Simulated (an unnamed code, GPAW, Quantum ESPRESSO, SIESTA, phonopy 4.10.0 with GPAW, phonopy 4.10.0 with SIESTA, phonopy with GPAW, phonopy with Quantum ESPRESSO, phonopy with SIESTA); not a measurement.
# PbS (Galena): zone-centre modes from displaced atoms, part 2 of 3

Is this structure of PbS (Galena) stable at the zone centre, and do the programs agree?

Quantum ESPRESSO 7.5; DFT LDA, plane waves, GBRV ultrasoft pseudopotentials (first level; the others are named where they enter).

So far, highest optical zone-centre mode (no LO-TO term) (cm⁻¹): step 5 (force constants by phonopy, Quantum ESPRESSO LDA (own cell)) 79.2.

The database entry behind the starting cell differs from later determinations by our own check (about 0.1 % short), so it need not match the best structure at ambient conditions.

## 8. Force constants by phonopy, GPAW LDA (own cell)

Level of this step: DFT LDA, scalar-relativistic, plane waves, GPAW PAW setups (phonopy 4.10.0 with GPAW).

Input file phonons.py:

```python
import numpy as np
import phonopy

ph = phonopy.load('phonopy_disp.yaml', produce_fc=False, is_nac=False)
f = np.load('forces.npy')
ph.forces = f - f.mean(axis=1, keepdims=True)
ph.produce_force_constants()
ph.symmetrize_force_constants()
ph.run_qpoints([[0, 0, 0]])
print('THz', np.round(ph.qpoints.frequencies[0], 3))
ph.set_irreps([0, 0, 0], degeneracy_tolerance=0.05)
ph.show_irreps()
```

Launch:

```
> python phonons.py
```

The log of the run:

```text
THz [-0.     0.     0.     2.269  2.269  2.269]

-------------------------------
  Irreducible representations
-------------------------------
q-point: [0. 0. 0.]
Point group: m-3m
Point group at q-point: m-3m

Original rotation matrices:

     1         2         3         4         5         6
 --------  --------  --------  --------  --------  --------
  1  0  0  -1  0  0   1  1  1  -1 -1 -1   0  1  0   0 -1  0
  0  1  0   0 -1  0   0  0 -1   0  0  1   1  0  0  -1  0  0
  0  0  1   0  0 -1  -1  0  0   1  0  0  -1 -1 -1   1  1  1

     7         8         9        10        11        12
 --------  --------  --------  --------  --------  --------
  0  0 -1   0  0  1   0  0  1   0  0 -1  -1  0  0   1  0  0
  1  1  1  -1 -1 -1  -1 -1 -1   1  1  1   0 -1  0   0  1  0
  0 -1  0   0  1  0   1  0  0  -1  0  0   1  1  1  -1 -1 -1

    13        14        15        16        17        18
 --------  --------  --------  --------  --------  --------
 -1 -1 -1   1  1  1   0 -1  0   0  1  0   0  0  1   0  0 -1
  0  0  1   0  0 -1  -1  0  0   1  0  0   0  1  0   0 -1  0
  0  1  0   0 -1  0   0  0 -1   0  0  1  -1 -1 -1   1  1  1

    19        20        21        22        23        24
 --------  --------  --------  --------  --------  --------
 -1  0  0   1  0  0  -1 -1 -1   1  1  1   0 -1  0   0  1  0
  0  0 -1   0  0  1   1  0  0  -1  0  0   1  1  1  -1 -1 -1
  0 -1  0   0  1  0   0  0  1   0  0 -1  -1  0  0   1  0  0

    25        26        27        28        29        30
 --------  --------  --------  --------  --------  --------
  1  0  0  -1  0  0   1  1  1  -1 -1 -1   0  1  0   0 -1  0
 -1 -1 -1   1  1  1   0 -1  0   0  1  0   0  0  1   0  0 -1
  0  1  0   0 -1  0   0  0 -1   0  0  1   1  0  0  -1  0  0

    31        32        33        34        35        36
 --------  --------  --------  --------  --------  --------
  0  0 -1   0  0  1  -1 -1 -1   1  1  1   0 -1  0   0  1  0
[...]
37        38        39        40        41        42
 --------  --------  --------  --------  --------  --------
[...]
43        44        45        46        47        48
 --------  --------  --------  --------  --------  --------
[...]
Transformation matrix:

-0.500  0.000 -0.500
 0.000  0.500  0.500
 0.500  0.500  0.000

Rotation matrices after transformation matrix:

     E         i        C4        S4       C4^2       sgh
 --------  --------  --------  --------  --------  --------
[...]
C4        S4       C4^2       sgh       C2        sgd
 --------  --------  --------  --------  --------  --------
[...]
C4^2       sgh       C2        sgd       C3        S6
 --------  --------  --------  --------  --------  --------
[...]
C2        sgd       C3        S6        C4        S4
 --------  --------  --------  --------  --------  --------
[...]
C3        S6        C2        sgd       C3        S6
 --------  --------  --------  --------  --------  --------
[...]
C4        S4        C3        S6        C4        S4
 --------  --------  --------  --------  --------  --------
[...]
0  1  0   0 -1  0   0  0  1   0  0 -1   0  0  1   0  0 -1
  1  0  0  -1  0  0   1  0  0  -1  0  0   0 -1  0   0  1  0

    C3        S6        C2        sgd       C3        S6
 --------  --------  --------  --------  --------  --------
  0 -1  0   0  1  0  -1  0  0   1  0  0   0 -1  0   0  1  0
  0  0  1   0  0 -1   0  0  1   0  0 -1   0  0 -1   0  0  1
 -1  0  0   1  0  0   0  1  0   0 -1  0   1  0  0  -1  0  0

    C2        sgd       C3        S6        C4        S4
 --------  --------  --------  --------  --------  --------
 -1  0  0   1  0  0   0  1  0   0 -1  0   1  0  0  -1  0  0
  0  0 -1   0  0  1   0  0 -1   0  0  1   0  0 -1   0  0  1
  0 -1  0   0  1  0  -1  0  0   1  0  0   0  1  0   0 -1  0

Character table:

  1 (  -0.000): T1u
    ( 3,   0.0) ( 3, 180.0) ( 1,   0.0) ( 1, 180.0) ( 1, 180.0) ( 1,   0.0)
    ( 1,   0.0) ( 1, 180.0) ( 1, 180.0) ( 1,   0.0) ( 1, 180.0) ( 1,   0.0)
    ( 1, 180.0) ( 1,   0.0) ( 1, 180.0) ( 1,   0.0) ( 0,   0.0) ( 0,   0.0)
    ( 1, 180.0) ( 1,   0.0) ( 0,   0.0) ( 0,   0.0) ( 1,   0.0) ( 1, 180.0)
    ( 0,   0.0) ( 0,   0.0) ( 1, 180.0) ( 1,   0.0) ( 0,   0.0) ( 0,   0.0)
    ( 1,   0.0) ( 1, 180.0) ( 0,   0.0) ( 0,   0.0) ( 1,   0.0) ( 1, 180.0)
    ( 0,   0.0) ( 0,   0.0) ( 1, 180.0) ( 1,   0.0) ( 0,   0.0) ( 0,   0.0)
    ( 1, 180.0) ( 1,   0.0) ( 0,   0.0) ( 0,   0.0) ( 1,   0.0) ( 1, 180.0)

  4 (   2.269): T1u
    ( 3,   0.0) ( 3, 180.0) ( 1,   0.0) ( 1, 180.0) ( 1, 180.0) ( 1,   0.0)
    ( 1,   0.0) ( 1, 180.0) ( 1, 180.0) ( 1,   0.0) ( 1, 180.0) ( 1,   0.0)
    ( 1, 180.0) ( 1,   0.0) ( 1, 180.0) ( 1,   0.0) ( 0,   0.0) ( 0,   0.0)
    ( 1, 180.0) ( 1,   0.0) ( 0,   0.0) ( 0,   0.0) ( 1,   0.0) ( 1, 180.0)
    ( 0,   0.0) ( 0,   0.0) ( 1, 180.0) ( 1,   0.0) ( 0,   0.0) ( 0,   0.0)
    ( 1,   0.0) ( 1, 180.0) ( 0,   0.0) ( 0,   0.0) ( 1,   0.0) ( 1, 180.0)
    ( 0,   0.0) ( 0,   0.0) ( 1, 180.0) ( 1,   0.0) ( 0,   0.0) ( 0,   0.0)
    ( 1, 180.0) ( 1,   0.0) ( 0,   0.0) ( 0,   0.0) ( 1,   0.0) ( 1, 180.0)
```

Worked out from the results:

```yaml
highest_optical_zone_centre_mode_no_lo_to_term: 75.67 cm⁻¹
lowest_optical_zone_centre_mode: 75.67 cm⁻¹
```

No LO-TO term; unit eigenvectors of the mass-weighted matrix. The modes at Γ (shares of kinetic energy by element, %):

```
mode  frequency (cm⁻¹)  symmetry  Pb %  S %
   1               0.0       T1u    87   13
   2               0.0       T1u    87   13
   3               0.0       T1u    87   13
   4              75.7       T1u    13   87
   5              75.7       T1u    13   87
   6              75.7       T1u    13   87
```

The highest optical mode goes from 79 cm⁻¹ in the first level to 76 cm⁻¹, in a cell 0.2 % smaller.

## 9. Side by side: Quantum ESPRESSO LDA GBRV ultrasoft 40 (own cell) and GPAW LDA 500 (own cell)

Both runs label their modes, so like is set beside like.

Numbers from this step:

```
root-mean-square difference : 3.54 cm⁻¹
largest difference          : 3.54 cm⁻¹
```

Optical modes, paired by symmetry label. Frequencies side by side, by row:

```
q (reciprocal lattice)  mode  Quantum ESPRESSO LDA GBRV ultrasoft 40 (own cell) (cm⁻¹)  GPAW LDA 500 (own cell) (cm⁻¹)
                 0 0 0     4                                                     79.21                           75.67
                 0 0 0     5                                                     79.21                           75.67
                 0 0 0     6                                                     79.21                           75.67
```

The largest difference on the solved modes is 3.5 cm⁻¹, 4.5 % of the first level's highest frequency, on a mode that goes from 79 to 76 cm⁻¹.

## 10. Displaced cells, SIESTA LDA TZP

Strictly confined atomic orbitals (TZP) keep the basis small; forces then carry an error of the basis and a ripple from the real-space grid.

This step: DFT LDA, numerical atomic orbitals (TZP), PseudoDojo norm-conserving pseudopotentials converted to PSML (SIESTA 5.4.2).

Input file forces.py:

```python
import os
import numpy as np
from ase.io import read, write
from ase.units import Rydberg
from ase.calculators.siesta import Siesta
from ase.calculators.siesta.parameters import Species
from glob import glob

def calculator(label):
    return Siesta(label='siesta', directory=label, command='mpirun -n 2 siesta < PREFIX.fdf > PREFIX.out', xc='PW92', basis_set='TZP',
                  energy_shift=0.01 * Rydberg, mesh_cutoff=800 * Rydberg, spin='non-polarized', pseudo_path=os.path.abspath('pseudo'), symlink_pseudos=True,
                  species=[Species(symbol=e, basis_set='TZP', pseudopotential=e + '.psml') for e in ['Pb', 'S']],
                  fdf_arguments={'kgrid.MonkhorstPack': ['10 0 0 0.0', '0 10 0 0.0', '0 0 10 0.0'], 'SCF.DM.Tolerance': 1e-6, 'MaxSCFIterations': 200, 'SCF.MustConverge': True,
                                 'ElectronicTemperature': '0.1 eV', 'SCF.Mixer.Weight': 0.2, 'SCF.Mixer.History': 8, 'Diag.ParallelOverK': True,
                                 'Grid.CellSampling': ['0.5 0.5 0.0', '0.5 0.0 0.5', '0.0 0.5 0.5']})

forces = []
for name in sorted(glob('POSCAR-*')):
    atoms = read(name, format='vasp')
    atoms.calc = calculator(name.replace('POSCAR', 'disp'))
    forces.append(atoms.get_forces())
    print(name, 'energy', round(atoms.get_potential_energy(), 6), 'eV  largest force', round(float(abs(forces[-1]).max()), 5), 'eV/A', flush=True)
np.save('forces.npy', np.array(forces))
```

Input file POSCAR:

```
Pb S 
 1.0000000000000000
    -2.9202431000000000    0.0000000000000000    2.9202431000000000
     0.0000000000000000    2.9202431000000004    2.9202431000000004
    -2.9202431000000000    2.9202431000000000    0.0000000000000000
 Pb  S  
   1   1
Direct
 -0.0000000000000000  0.0000000000000000 -0.0000000000000000
  0.4999999999999999  0.5000000000000000  0.5000000000000001
```

Input file displace.py:

```python
import phonopy
from phonopy.interface.calculator import read_crystal_structure, write_supercells_with_displacements

cell, info = read_crystal_structure('POSCAR', interface_mode='vasp')
ph = phonopy.Phonopy(cell, supercell_matrix=[1, 1, 1], primitive_matrix='P')
ph.generate_displacements(distance=0.02)
write_supercells_with_displacements('vasp', ph.supercell, ph.supercells_with_displacements)
ph.save('phonopy_disp.yaml')
print(len(ph.supercells_with_displacements), 'displaced supercells of', len(ph.supercell), 'atoms')
```

Launch:

```
> python displace.py
> python forces.py
```

The log of the run:

```text
POSCAR-001 energy -2212.920484 eV  largest force 0.0127 eV/A
POSCAR-002 energy -2212.920484 eV  largest force 0.01272 eV/A
```

Numbers from this step:

```yaml
net_force_left_over_by_displaced_cell: 1.00e-5, 2.00e-5 eV/Å
```

The largest force component is 0.013 eV/Å.

## 11. From forces to phonons, SIESTA LDA TZP

phonons.py is that of step 8.

Launch:

```
> python phonons.py
```

The log of the run:

```text
THz [-0.     0.     0.     2.812  2.812  2.812]

-------------------------------
  Irreducible representations
-------------------------------
q-point: [0. 0. 0.]
Point group: m-3m
Point group at q-point: m-3m

Original rotation matrices:

     1         2         3         4         5         6
 --------  --------  --------  --------  --------  --------
  1  0  0  -1  0  0   1  1  1  -1 -1 -1   0  1  0   0 -1  0
  0  1  0   0 -1  0   0  0 -1   0  0  1   1  0  0  -1  0  0
  0  0  1   0  0 -1  -1  0  0   1  0  0  -1 -1 -1   1  1  1

     7         8         9        10        11        12
 --------  --------  --------  --------  --------  --------
[...]
13        14        15        16        17        18
 --------  --------  --------  --------  --------  --------
[...]
37        38        39        40        41        42
[...]
43        44        45        46        47        48
[...]
Transformation matrix:

-0.500  0.000 -0.500
 0.000  0.500  0.500
 0.500  0.500  0.000

[...]
C4        S4       C4^2       sgh       C2        sgd
[...]
C4^2       sgh       C2        sgd       C3        S6
[...]
C2        sgd       C3        S6        C4        S4
[...]
C3        S6        C2        sgd       C3        S6
[...]
C4        S4        C3        S6        C4        S4
[...]
C3        S6        C2        sgd       C3        S6
 --------  --------  --------  --------  --------  --------
[...]
C2        sgd       C3        S6        C4        S4
 --------  --------  --------  --------  --------  --------
[...]
0  0 -1   0  0  1   0  0 -1   0  0  1   0  0 -1   0  0  1
  0 -1  0   0  1  0  -1  0  0   1  0  0   0  1  0   0 -1  0

Character table:

  1 (  -0.000): T1u
    ( 3,   0.0) ( 3, 180.0) ( 1,   0.0) ( 1, 180.0) ( 1, 180.0) ( 1,   0.0)
    ( 1,   0.0) ( 1, 180.0) ( 1, 180.0) ( 1,   0.0) ( 1, 180.0) ( 1,   0.0)
    ( 1, 180.0) ( 1,   0.0) ( 1, 180.0) ( 1,   0.0) ( 0,   0.0) ( 0,   0.0)
[...]
4 (   2.812): T1u
[...]
( 0,   0.0) ( 0,   0.0) ( 1, 180.0) ( 1,   0.0) ( 0,   0.0) ( 0,   0.0)
    ( 1, 180.0) ( 1,   0.0) ( 0,   0.0) ( 0,   0.0) ( 1,   0.0) ( 1, 180.0)
```

Worked out from the results:

| Quantity | Value |
| --- | --- |
| highest optical zone-centre mode (no LO-TO term) | 93.79 cm⁻¹ |
| lowest optical zone-centre mode | 93.79 cm⁻¹ |

No LO-TO term; unit eigenvectors of the mass-weighted matrix. The modes at Γ (shares of kinetic energy by element, %):

```
mode  frequency (cm⁻¹)  symmetry  Pb %  S %
   1               0.0       T1u    87   13
   2               0.0       T1u    87   13
   3               0.0       T1u    87   13
   4              93.8       T1u    13   87
   5              93.8       T1u    13   87
   6              93.8       T1u    13   87
```

The highest optical mode goes from 79 cm⁻¹ in the first level to 94 cm⁻¹ in the same cell.

## 12. Side by side: Quantum ESPRESSO LDA GBRV ultrasoft 40 (own cell) and SIESTA LDA TZP

The SIESTA run has an energy shift of 0.01 Ry.

Worked out from the results:

```yaml
root_mean_square_difference: 14.58 cm⁻¹
largest_difference: 14.58 cm⁻¹
```

Optical modes, paired by symmetry label. Frequencies side by side, by row:

```
q (reciprocal lattice)  mode  Quantum ESPRESSO LDA GBRV ultrasoft 40 (own cell) (cm⁻¹)  SIESTA LDA TZP (cm⁻¹)
                 0 0 0     4                                                     79.21                  93.79
                 0 0 0     5                                                     79.21                  93.79
                 0 0 0     6                                                     79.21                  93.79
```

The largest difference on the solved modes is 14.6 cm⁻¹, 18 % of the first level's highest frequency, on a mode that goes from 79 to 94 cm⁻¹. With one functional a miss of this size is no scatter between programs: it points to the atomic-orbital basis or the pseudopotentials of the second run.

## 13. Displaced cells, SIESTA LDA DZP

Strictly confined atomic orbitals (DZP) keep the basis small; forces then carry an error of the basis and a ripple from the real-space grid.

This step: DFT LDA, numerical atomic orbitals (DZP), PseudoDojo norm-conserving pseudopotentials converted to PSML (SIESTA 5.4.2).

forces.py, as its differences from that of step 10:

```diff
@@ -9,5 +9,5 @@
 def calculator(label):
-    return Siesta(label='siesta', directory=label, command='mpirun -n 2 siesta < PREFIX.fdf > PREFIX.out', xc='PW92', basis_set='TZP',
-                  energy_shift=0.01 * Rydberg, mesh_cutoff=800 * Rydberg, spin='non-polarized', pseudo_path=os.path.abspath('pseudo'), symlink_pseudos=True,
-                  species=[Species(symbol=e, basis_set='TZP', pseudopotential=e + '.psml') for e in ['Pb', 'S']],
+    return Siesta(label='siesta', directory=label, command='mpirun -n 2 siesta < PREFIX.fdf > PREFIX.out', xc='PW92', basis_set='DZP',
+                  energy_shift=0.002 * Rydberg, mesh_cutoff=800 * Rydberg, spin='non-polarized', pseudo_path=os.path.abspath('pseudo'), symlink_pseudos=True,
+                  species=[Species(symbol=e, basis_set='DZP', pseudopotential=e + '.psml') for e in ['Pb', 'S']],
                   fdf_arguments={'kgrid.MonkhorstPack': ['10 0 0 0.0', '0 10 0 0.0', '0 0 10 0.0'], 'SCF.DM.Tolerance': 1e-6, 'MaxSCFIterations': 200, 'SCF.MustConverge': True,
```

POSCAR is that of step 10.

displace.py is that of step 10.

Launch:

```
> python displace.py
> python forces.py
```

The log of the run:

```text
POSCAR-001 energy -2213.470158 eV  largest force 0.01778 eV/A
POSCAR-002 energy -2213.470157 eV  largest force 0.01778 eV/A
```

Numbers from this step:

```yaml
net_force_left_over_by_displaced_cell: 5.00e-5, 1.00e-5 eV/Å
```

The largest force component is 0.018 eV/Å.

[end of part 2 of 3]

[Host names and launcher messages were left out of these logs when they were recorded.]

[Logs are printed without paths, hosts, clocks, repeated set-up lines and the standing remarks that a program may print on its own settings, such as how far it seeks lower states.]

[Hosts, paths, dates, database ids (printed as entryN), source tags and the programs' standing remarks are cut or masked in the printed files.]
